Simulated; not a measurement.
# Li2In with a In vacancy: spectral function in the small cell's zone, part 2 of 2

Aim: the bands of Li2In with a In vacancy unfolded onto the small cell's zone, to see what the defect does to them. Spin–orbit coupling is left out of the bands throughout.

DFT, PBEsol, plane-wave PAW, default files, scalar-relativistic.

So far. Step 2 (The host crystal): The run ends at a pressure of -0.60 GPa, with forces up to 0.081 eV/Å.

### Step 4. Effective bands

The supercell folds the bands of 4 small cells together. Projecting each state on the small cell's wave vectors undoes that and gives the initial-state part of what angle-resolved photoemission maps, without matrix elements.

The input, input.yaml:

```yaml
crystal:
  lattice:
    - [-2.34663606, 5.029842545, -4.67951371]
    - [-2.34663606, 5.029842545, 4.67951371]
    - [7.03990818, 5.029842545, 0.0]
  atoms:
    - { symbol: In, position: [0.5641747887, 0.3141747887, 0.9649826975] }
    - { symbol: In, position: [0.8110616685, 0.5610616685, 0.4618754386] }
    - { symbol: In, position: [0.0601998688, 0.8101998688, 0.9455847123] }
    - { symbol: In, position: [0.943254364, 0.1865661088, 0.0539366252] }
    - { symbol: In, position: [0.1947145477, 0.43586211, 0.5390042022] }
    - { symbol: In, position: [0.4365661088, 0.693254364, 0.0539366252] }
    - { symbol: In, position: [0.68586211, 0.9447145477, 0.5390042022] }
    - { symbol: Li, position: [0.0568349426, 0.8068349426, 0.2813496884] }
    - { symbol: Li, position: [0.3141420057, 0.0641420057, 0.7501977308] }
    - { symbol: Li, position: [0.5484156542, 0.2984156542, 0.3111104683] }
    - { symbol: Li, position: [0.8227598746, 0.5727598746, 0.8000058185] }
    - { symbol: Li, position: [0.1757434918, 0.4440297799, 0.1955330385] }
    - { symbol: Li, position: [0.4486454992, 0.6688164386, 0.7217993453] }
    - { symbol: Li, position: [0.6940297799, 0.9257434918, 0.1955330385] }
    - { symbol: Li, position: [0.9188164386, 0.1986454992, 0.7217993453] }
    - { symbol: Li, position: [0.802576703, 0.552576703, 0.1269978609] }
    - { symbol: Li, position: [0.0628432746, 0.8128432746, 0.6166467659] }
    - { symbol: Li, position: [0.3108653047, 0.0608653047, 0.1082106927] }
    - { symbol: Li, position: [0.5627328034, 0.3127328034, 0.6298818485] }
    - { symbol: Li, position: [0.4425843828, 0.702779105, 0.3878835551] }
    - { symbol: Li, position: [0.683293864, 0.9475859868, 0.875248895] }
    - { symbol: Li, position: [0.952779105, 0.1925843828, 0.3878835551] }
    - { symbol: Li, position: [0.1975859868, 0.433293864, 0.875248895] }
kpoints:
  mp_grid: { grid: [4, 4, 4] }
scf:
  occupations: { method: fermi_dirac, width: 0.05 }
  n_extra_bands: 24
hamiltonian:
  xc: pbesol
  pseudopotentials: { kind: paw }
output:
  forces: true
  stress: true
  dos:
    projected:
      site_lists:
        In: [0, 1, 2, 3, 4, 5, 6]
        Li: [7, 8, 9, 10, 11, 12, 13, 14, 15, 16, 17, 18, 19, 20, 21, 22]
    de: 0.05
    e_range: [-30, 12]
    method: { smearing: { sigma: 0.1, scheme: gaussian } }
  eigenstates:
    kpoints:
      - [0.0, 0.0, 0.0]
      - [0.08333333, 0.08333333, 0.08333333]
      - [0.16666667, 0.16666667, 0.16666667]
      - [0.25, 0.25, 0.25]
      - [0.33333333, 0.33333333, 0.33333333]
      - [0.41666667, 0.41666667, 0.41666667]
      # [... 38 more points ...]
      - [-0.03259733, -0.03259733, -0.402208]
      - [0.0, 0.0, 0.5]
    e_range: [-9.0, 4.0]
    unfold: { supercell_matrix: [[-1, 0, -1], [-1, 0, 1], [1, 2, 0]] }
```

On the command line:

```console
> dft run input.yaml --threads 4 --pin off --max-ram 10240MiB --backend cpu --events-out ev --progress --plain --runs-dir out
```

Numbers of over 12 decimals in the logs are rounded to 6 here.

The program printed:

```text
[...]
Crystal: 23 atoms, lattice volume = 441.866 Å³
Basis set: ecut = 420 eV, 8633 PW (Γ), exchange–correlation on 100×100×120 points (8 copies of the dense FFT grid, shifted against one another)
Bands: 94, of which v1, the nominal top of the filled ones, is band 70 counted from 1 (69 counted from 0)
Symmetry: 2 space group operations
[...]
k-points: 24 of 64 (time reversal used)
[...]
SCF iter   1: F=—  HF=-41931.966074 eV  |F-HF|=—  |Δ(HF+E_count)|=         —  Δρ=3.15e-3  dr2=1.03e-1  ethr=1.77e-3  ⟨swp⟩=7.4  Hψ=10904  notcnv=0  defer=188
[...]
SCF iter   8: F=-41931.926590 eV  HF=-41931.926590 eV  |F-HF|=1.77e-8  |Δ(HF+E_count)|=   6.64e-8  Δρ=2.14e-6  dr2=3.50e-8  ethr=7.19e-11  ⟨swp⟩=13.4  Hψ=11239  notcnv=0
SCF 1 converged in 8 iterations: F = -41931.926590 eV  dr2 = 3.50e-8
[...]
NSCF: frozen V_eff on 46 k-points
SCF converged after 8 iterations
Free energy (F): -41931.926590 eV
[...]
Internal energy: -41931.862774 eV  (E = F + TS)
E sigma→0 (E₀):  -41931.894682 eV
Entropy (-TS):   -0.063816 eV (-2.775 meV/atom)
Fermi energy:    5.030144 eV
[...]
--- Forces (eV/Å), atoms counted from 1 ---
  atom   1  In     0.00082931     0.00944713    -0.00000000
  atom   2  In    -0.00098470    -0.00269219    -0.00000000
  atom   3  In    -0.00129837    -0.00269091    -0.00000000
  atom   4  In     0.00293782     0.00423791     0.00568440
  atom   5  In    -0.00222059    -0.00005246     0.00019485
  atom   6  In     0.00293782     0.00423791    -0.00568440
  atom   7  In    -0.00222059    -0.00005246    -0.00019485
  atom   8  Li     0.00120412    -0.00462827    -0.00000000
  atom   9  Li    -0.00167823     0.00457472    -0.00000000
  atom  10  Li    -0.00165583    -0.00052036     0.00000000
  atom  11  Li     0.00436826    -0.00211897     0.00000000
  atom  12  Li    -0.00045737    -0.00004797    -0.00078206
  atom  13  Li    -0.00083204    -0.00021123     0.00298507
  atom  14  Li    -0.00045737    -0.00004797     0.00078206
  atom  15  Li    -0.00083204    -0.00021123    -0.00298507
  atom  16  Li     0.00053894     0.00102615     0.00000000
  atom  17  Li     0.00528951    -0.00189929    -0.00000000
  atom  18  Li    -0.00652072    -0.00751894     0.00000000
  atom  19  Li    -0.00111544    -0.00212184     0.00000000
  atom  20  Li     0.00083266     0.00099987    -0.00069194
  atom  21  Li     0.00025138    -0.00036869    -0.00239233
  atom  22  Li     0.00083266     0.00099987     0.00069194
  atom  23  Li     0.00025138    -0.00036869     0.00239233
  max |Σ_I F_I| component: 2.79e-5 eV/Å
--- Stress (GPa, compression-positive) ---
       -1.112794      -0.059283       0.000000
       -0.059283      -0.844843       0.000000
        0.000000       0.000000      -0.442197
  P = ⅓ Tr σ = -0.7999 GPa (-7.999 kbar)
--- Band table (eV; the first three rows and the last of 24) ---
  k-point 0: bands = [... 66 lower, 4.1922, 4.2739, 4.4586, 4.6448, 4.9509, 5.7089, 5.7826, 6.3310, ... 20 higher]
  k-point 1: bands = [... 66 lower, 4.1269, 4.2768, 4.5494, 5.0915, 5.1726, 5.4266, 5.5809, 6.1451, ... 20 higher]
  k-point 2: bands = [... 66 lower, 4.1640, 4.2420, 4.5728, 5.0181, 5.0864, 5.7293, 5.8071, 6.0106, ... 20 higher]
  k-point 23: bands = [... 66 lower, 4.5307, 4.6917, 5.0154, 5.0682, 5.6954, 5.7905, 6.2929, 6.5989, ... 20 higher]
```

Elapsed: 61 s, on 4 threads of Intel Xeon at 2.60GHz (Ice Lake), shared host; peak memory 2.3 GiB.

This step gave:

```yaml
pressure: -0.7999 GPa
zero_of_energy: Fermi level
share_of_occupied_states_in_no_projected_shell: 0.0109 of the occupied states in the window
dos_at_the_fermi_level: 7.912 states/eV/cell
```

A(k,E), total over k along the path and E. Zero: Fermi level.

Values in eV⁻¹, 12 rows by 16 columns, each cell a mean:
```
1.30 1.38 1.09 1.24 1.01 1.17 0.46 1.20 1.17 1.67 2.27 1.52 1.25 1.17 0.39 1.00
1.66 1.65 1.15 1.57 1.66 0.81 0.64 1.17 1.79 1.62 1.12 0.81 1.15 0.43 0.16 0.40
1.04 1.10 1.56 1.71 1.66 0.76 0.49 1.08 1.06 1.81 2.30 1.55 0.44 0.16 0.18 0.72
0.97 0.79 0.81 0.54 0.81 1.46 1.46 1.12 1.10 1.01 1.25 1.40 0.48 0.21 0.43 0.83
1.40 1.07 0.67 0.29 0.30 0.73 1.48 1.51 1.17 0.83 0.57 1.45 1.89 1.07 1.26 0.34
0.44 0.27 0.41 0.59 0.36 0.64 0.73 0.51 0.43 0.28 0.26 0.30 1.20 2.21 1.46 0.78
0.30 0.13 0.14 0.45 0.79 0.74 0.41 0.33 0.28 0.11 0.09 0.13 0.19 0.28 0.49 0.97
0.33 0.39 0.21 0.45 0.65 0.42 0.20 0.21 0.39 0.32 0.11 0.15 0.28 0.37 0.34 0.28
0.07 0.39 0.63 0.40 0.16 0.09 0.06 0.06 0.11 0.48 0.57 0.79 1.02 1.01 1.04 1.06
0.11 0.22 0.34 0.45 0.48 0.33 0.15 0.11 0.13 0.47 0.90 0.65 0.30 0.21 0.23 0.29
0.65 0.59 0.49 0.36 0.30 0.46 0.63 0.65 0.65 0.37 0.11 0.09 0.07 0.06 0.06 0.09
0.10 0.06 0.04 0.04 0.04 0.05 0.07 0.10 0.07 0.04 0.03 0.02 0.02 0.02 0.02 0.02
```
Columns: k along the path (Å⁻¹) from 0 to 3.97 (not evenly spaced); rows upwards: E (eV) from -8.7 to 3.7.

Peaks of A(k,E) at the labelled points: for each region the eleven nearest the zero at most, each over 6 % of that point's highest, less those above the energy where the solved bands run out; weight and spread sum the levels within three half widths or 0.3 eV, so near peaks share levels. Peaks of the spectral function, the first 40 of 77 rows:

```
  point  weight on  E (eV)  A (1/eV)  weight near the peak  rms spread of levels (eV)
      Γ      total   -7.36     1.383                 0.859                          0
      Γ      total    -3.5     0.701                  0.45                      0.184
      Γ      total   -2.26     0.635                 0.476                      0.166
      Γ      total   -1.98      0.58                 0.476                      0.166
      Γ      total      -1     1.858                  1.78                       0.24
      Γ      total   -0.56     1.914                 2.317                      0.325
      Γ      total    0.68     1.591                 0.826                       0.02
      Γ      total     1.3     1.558                 1.456                      0.281
      Γ      total    1.76      1.49                 1.403                      0.241
      Γ      total     2.7     2.163                 2.219                      0.231
      Γ      total    2.96     1.849                 2.214                      0.232
      Y      total   -6.94       1.1                 0.898                      0.199
      Y      total   -6.54     0.642                 0.898                      0.199
      Y      total   -4.96     1.344                 0.826                      0.037
      Y      total   -4.14     0.238                 0.084                          0
      Y      total   -2.84     0.214                 0.095                          0
      Y      total    -1.1     1.471                 0.989                      0.116
      Y      total       0     1.363                 0.765                      0.104
      Y      total    0.76     1.401                 1.308                      0.263
      Y      total     1.6     2.514                  2.11                      0.191
      Y      total    2.62     1.327                 1.193                       0.19
      Y      total    2.94     1.367                 1.403                       0.25
    C_0      total   -6.52     1.189                 0.718                          0
    C_0      total   -4.32     0.948                 0.838                      0.143
    C_0      total   -4.12     0.984                 0.838                      0.143
    C_0      total   -2.88     1.579                 0.943                          0
    C_0      total   -2.18     0.482                 0.269                      0.189
    C_0      total   -0.48     0.531                 0.283                      0.128
    C_0      total    0.92     2.144                  2.19                      0.252
    C_0      total     1.3     1.721                  2.48                      0.347
    C_0      total    1.56     1.715                 1.447                      0.238
    C_0      total    2.24      2.21                  2.57                      0.317
    C_0      total     2.7     2.172                 2.329                      0.295
SIGMA_0      total   -6.52     1.189                 0.718                          0
SIGMA_0      total   -4.32     0.948                 0.838                      0.143
SIGMA_0      total   -4.12     0.984                 0.838                      0.143
SIGMA_0      total   -2.88     1.579                 0.943                          0
SIGMA_0      total   -2.18     0.482                 0.269                      0.189
SIGMA_0      total   -0.48     0.531                 0.283                      0.128
SIGMA_0      total    0.92     2.144                  2.19                      0.252
```

The DOS has structure finer than the step of the table below, so its rows give means over 1 eV, whole bins alone (the curve runs from -16.2 to 4.67 eV). Peaks (eV: height): total -14.0: 167; In 5p -2.6: 4.20, -2.1: 6.17, -0.8: 8.59, 0.5: 4.63; In 5s -6.5: 5.22, -5.4: 4.32, -4.7: 2.85, -4.0: 3.44; Li 2s 1.9: 2.61, 2.5: 3.43, 3.0: 3.30, 4.0: 3.73; Li 2p* 3.3: 5.25, 4.0: 5.92.

* holds the states left over by the projection beside any projected weight of its own. Table of DOS by E, zero at the Fermi level; means over each step; values in states/eV/cell:

```
E (eV)    total    In 5p    In 5s    Li 2s  Li 2p*    In 4d
   -15    0.998  0.00173  0.00105  0.00117       0    0.994
   -14     69.0   0.0676   0.0400   0.0638       0     68.8
   -13        0        0        0        0       0        0
   -12        0        0        0        0       0        0
   -11        0        0        0        0       0        0
   -10        0        0        0        0       0        0
    -9        0        0        0        0       0        0
    -8  0.00423   1.6e-4  0.00192  0.00214       0        0
    -7     3.75    0.348     2.13     1.25  0.0107   0.0116
    -6     2.65    0.446     1.61    0.578  0.0143  0.00882
    -5     3.66    0.762     2.17    0.687  0.0320   0.0113
    -4     3.63     1.03     1.92    0.629  0.0482  0.00678
    -3     1.92     1.13    0.241    0.521  0.0220  0.00333
    -2     7.39     5.11    0.442     1.66   0.165   0.0170
    -1    10.00     7.55    0.510     1.38   0.538   0.0223
     0     6.98     5.09    0.353    0.842   0.687   0.0127
     1     5.21     2.98    0.347    0.875    1.00  0.00889
     2     7.90     2.75     1.23     2.10    1.80   0.0198
     3     9.76     2.28    0.845     2.87    3.76   0.0165
     4     10.3     1.90    0.572     2.93    4.91   0.0117
```

Sums over each group's atoms; a table of it gives point samples, which can step over narrow peaks. The DOS of the group by E, zero at the Fermi level; values in states/eV:

| E (eV) | In: In 5p | In: In 5s | Li: Li 2s | In: In 4d |
| --- | --- | --- | --- | --- |
| -15 | 0 | 0 | 0 | 0 |
| -14 | 0.116 | 0.0655 | 0.105 | 139 |
| -13 | 0 | 0 | 0 | 0 |
| -12 | 0 | 0 | 0 | 0 |
| -11 | 0 | 0 | 0 | 0 |
| -10 | 0 | 0 | 0 | 0 |
| -9 | 0 | 0 | 0 | 0 |
| -8 | 0 | 0 | 0 | 0 |
| -7 | 0.357 | 2.16 | 1.41 | 0.0117 |
| -6 | 0.279 | 0.919 | 0.275 | 0.00516 |
| -5 | 0.321 | 1.01 | 0.225 | 0.00449 |
| -4 | 1.65 | 3.10 | 0.915 | 0.0105 |
| -3 | 0.207 | 0.0156 | 0.120 | 5.4e-4 |
| -2 | 5.88 | 0.525 | 1.94 | 0.0195 |
| -1 | 7.45 | 0.464 | 1.28 | 0.0215 |
| 0 | 5.80 | 0.358 | 0.899 | 0.0142 |
| 1 | 2.89 | 0.335 | 1.10 | 0.00960 |
| 2 | 3.27 | 1.46 | 2.32 | 0.0237 |
| 3 | 2.24 | 0.823 | 2.97 | 0.0166 |
| 4 | 1.98 | 0.650 | 3.50 | 0.0130 |

Simulated valence spectra by photon energy, shown to 13 eV, since a deeper line would dwarf them at some energies; the 100 % can be that line's tail at the edge; this run's widths, added to any smearing of the DOS itself: Gaussian 0.3 eV, Lorentzian 0.2 eV. The intensity by binding energy, zero at the Fermi level; values in % of the maximum within 13 eV:

```csv
binding energy (eV),21.2 eV,60 eV,1253.6 eV,1486.7 eV,9251.7 eV
-1,2.20,0.660,1.27,1.37,1.84
0,38.8,2.61,13.1,14.8,27.2
1,99.8,6.06,32.5,36.7,68.5
2,83.4,5.77,25.4,28.6,54.3
3,15.4,2.03,6.12,6.81,13.5
4,24.9,4.54,23.1,26.3,77.4
5,14.3,3.95,16.8,19.0,55.7
6,11.6,3.92,13.8,15.6,44.1
7,21.8,5.94,19.1,21.5,62.6
8,1.13,3.45,4.11,4.23,4.02
9,0.424,4.76,5.00,5.04,2.54
10,0.255,7.33,7.46,7.49,2.91
11,0.178,12.8,12.9,12.9,4.50
12,-,28.3,28.4,28.4,9.37
```

Maxima picked by a test of local sharpness, so broad peaks and shoulders can be missing; peaks within 0.45 eV of a curve's cut are left out. Valence peaks, by row:

| photon energy (eV) | binding energy (eV) | height (% of the maximum within 13 eV) | main shell | its share (%) |
| --- | --- | --- | --- | --- |
| 21.2 | 6.65 | 26.98 | Li 2s | 73.91 |
| 21.2 | 5.45 | 22.3 | Li 2s | 57.1 |
| 21.2 | 4 | 25.12 | In 5p | 56.19 |
| 21.2 | 2 | 83.67 | In 5p | 70.14 |
| 21.2 | 0.9 | 100 | In 5p | 80.21 |
| 60 | 14.1 | 5131 | In 4d | 100 |
| 60 | 6.6 | 7.163 | In 4d | 43.27 |
| 60 | 5.4 | 5.563 | In 4d | 41.72 |
| 60 | 4 | 4.573 | In 5s | 37.49 |
| 1254 | 14.1 | 5128 | In 4d | 99.99 |
| 1254 | 6.6 | 28.9 | In 5s | 80.82 |
| 1254 | 5.4 | 25.31 | In 5s | 78.36 |
| 1254 | 4.65 | 19.45 | In 5s | 71.94 |
| 1254 | 4 | 23.4 | In 5s | 72.21 |
| 1254 | 1.1 | 32.55 | In 5p | 81.04 |
| 1487 | 14.1 | 5128 | In 4d | 99.98 |
| 1487 | 6.6 | 32.79 | In 5s | 82.26 |
| 1487 | 5.4 | 28.78 | In 5s | 79.6 |
| 1487 | 4.65 | 22.06 | In 5s | 73.23 |
| 1487 | 4 | 26.65 | In 5s | 73.23 |
| 1487 | 1.1 | 36.75 | In 5p | 81.58 |
| 9252 | 14.1 | 1652 | In 4d | 99.87 |
| 9252 | 6.6 | 100 | In 5s | 94.65 |
| 9252 | 5.4 | 87.05 | In 5s | 92.32 |
| 9252 | 4.7 | 64.04 | In 5s | 88.77 |
| 9252 | 4 | 78.34 | In 5s | 87.39 |
| 9252 | 1.15 | 69.09 | In 5p | 74.99 |

The spectra weight each projected shell by its atomic cross section (Dirac–Hartree–Slater) and angular factor, for linear light with the analyser at 54.7° from the polarisation. Broadening, on top of any smearing of the DOS itself: a Gaussian of 0.3 eV and a Lorentzian of 0.2 eV plus 0 times the binding energy (full widths), Fermi edge at 77 K. Curves are cut 10 eV under the photon energy, above any shell that the free atom's threshold puts out of reach, or at the lower edge of the window: 11.2 eV at 21.2 eV, 16.2 eV at 60 eV, 16.2 eV at 1253.6 eV, 16.2 eV at 1486.7 eV and 16.2 eV at 9251.7 eV. A star in tables and legends marks shells that hold the states left over by the projection (1.1 % of the filled ones), a stand-in for orbitals that the files don't project on. Dipole terms alone, which is rough above 3 keV; no background, satellites or final-state effects.

Share of each shell in the spectrum's area (%), by photon energy:

```csv
shell,21.2 eV,60 eV,1253.6 eV,1486.7 eV,9251.7 eV
In 5s,0.7,0.2,1.8,2.0,17.2
In 5p,66.6,0.2,1.8,2.1,8.6
In 4d,0.0,99.4,96.4,95.9,74.2
Li 2s,31.9,0.2,0.0,0.0,0.0
```

States with weight above 0.08 nearest the zero at Γ of the zone, within the window kept, -7.4 to 3.9 eV (levels that the program groups as degenerate share a row):

```
E (eV)  weight, total
 -1.97           0.09
 -1.94           0.10
 -1.25           0.16
 -1.01           0.79
 -0.57           0.71
 -0.39           0.38
 -0.08           0.32
  0.68           0.76
  1.30           0.72
  1.77           0.67
```

States with weight above 0.08 nearest the zero at Y of the zone, within the window kept, -7.4 to 3.9 eV (levels that the program groups as degenerate share a row):

| E (eV) | weight, total |
| --- | --- |
| -1.11 | 0.72 |
| -0.95 | 0.13 |
| -0.01 | 0.61 |
| 0.04 | 0.12 |
| 0.67 | 0.15 |
| 0.76 | 0.52 |
| 1.26 | 0.64 |
| 1.57 | 0.70 |
| 1.64 | 0.60 |
| 1.92 | 0.12 |

States with weight above 0.08 nearest the zero at C0 of the zone, within the window kept, -7.4 to 3.9 eV (levels that the program groups as degenerate share a row):

```
E (eV)  weight, total
 -2.17           0.18
 -0.50           0.16
 -0.45           0.09
  0.59           0.38
  0.73           0.52
  0.95           0.77
  1.30           0.49
  1.57           0.53
  1.80           0.17
  1.95           0.26
```

States with weight above 0.08 nearest the zero at Σ0 of the zone, within the window kept, -7.4 to 3.9 eV (levels that the program groups as degenerate share a row):

```csv
E (eV),"weight, total"
-2.17,0.18
-0.50,0.16
-0.45,0.09
0.59,0.38
0.73,0.52
0.95,0.77
1.30,0.49
1.57,0.53
1.80,0.17
1.95,0.26
```

The largest force component on a free atom is 0.009 eV/Å, so the atoms are at rest for these settings too. At the Fermi level the DOS is 7.91 states/eV a cell, and on the broadened curves In 5p holds 74 % of the total there.

### Step 5. What came out

| Item | Value |
| --- | --- |
| least gap of the main run, on its meshes and path | under 0.05 eV or none |
| weight of the stored levels near the edges (6 eV each way at most) held by levels of under half a state | 41 %, in 21.3 levels a point |
| strongest listed peak within 13 eV of the zero, at 1486.7 eV | 1.1 eV binding, mostly In 5p |
| strongest listed peak within 13 eV of the zero, at 21.2 eV | 0.9 eV binding, mostly In 5p |

What this shows: In Li2In with a In vacancy, 19 % of the unfolded weight of the stored levels near the edges (6 eV each way at most) lies in levels of weight 0.8 or more, which follow one band of the small cell, and 41 % in levels under 0.5; close or degenerate levels can share a band's weight without a visible splitting, and the cell has no clear gap on its mesh. At 21.2 eV the valence spectrum has its highest listed peaks within 10.8 eV at 0.9 eV (In 5p), 2.0 eV (In 5p), 4.0 eV (In 5p) and 6.7 eV (Li 2s). At 1486.7 eV the valence spectrum has its highest listed peaks within 13 eV at 1.1 eV (In 5p), 4.0 eV (In 5s), 5.4 eV (In 5s) and 6.6 eV (In 5s), and the deeper In 4d line at 14.1 eV is higher still (without the spin–orbit splitting that a measurement shows). The shell named is the one with most of the intensity, cross sections included, not always the one with most states there. In the main run, from 1486.7 eV towards hard X-rays the In 5s share grows by 15 points, as its cross section falls more slowly with photon energy than those of the shells it gains on. The structure comes from a computed Materials Project entry, not from a measurement. Semilocal functionals put filled localised shells such as In 4d too near the top of the filled states. Spin–orbit coupling is left out, which matters for the heavy atoms here. Point labels of the unfolded spectra are those of the small cell's ideal zone; band tables of other cells use their own zones, and a strained cell shifts the points a little. One cell of 23 atoms and one direction of each star were sampled; over many such cells the split levels would merge into broadened bands.

[Logs are printed without paths, hosts, clocks, repeated set-up lines and the standing remarks that a program may print on its own settings, such as how far it seeks lower states.]

[Hosts, paths, dates, database ids (printed as entryN), source tags and the programs' standing remarks are cut or masked in the printed files.]

[Maps of the electrostatic potential energy from the program leave out the sawtooth potential of an applied field or a dipole correction, so their vacuum need not be flat; work functions include it.]
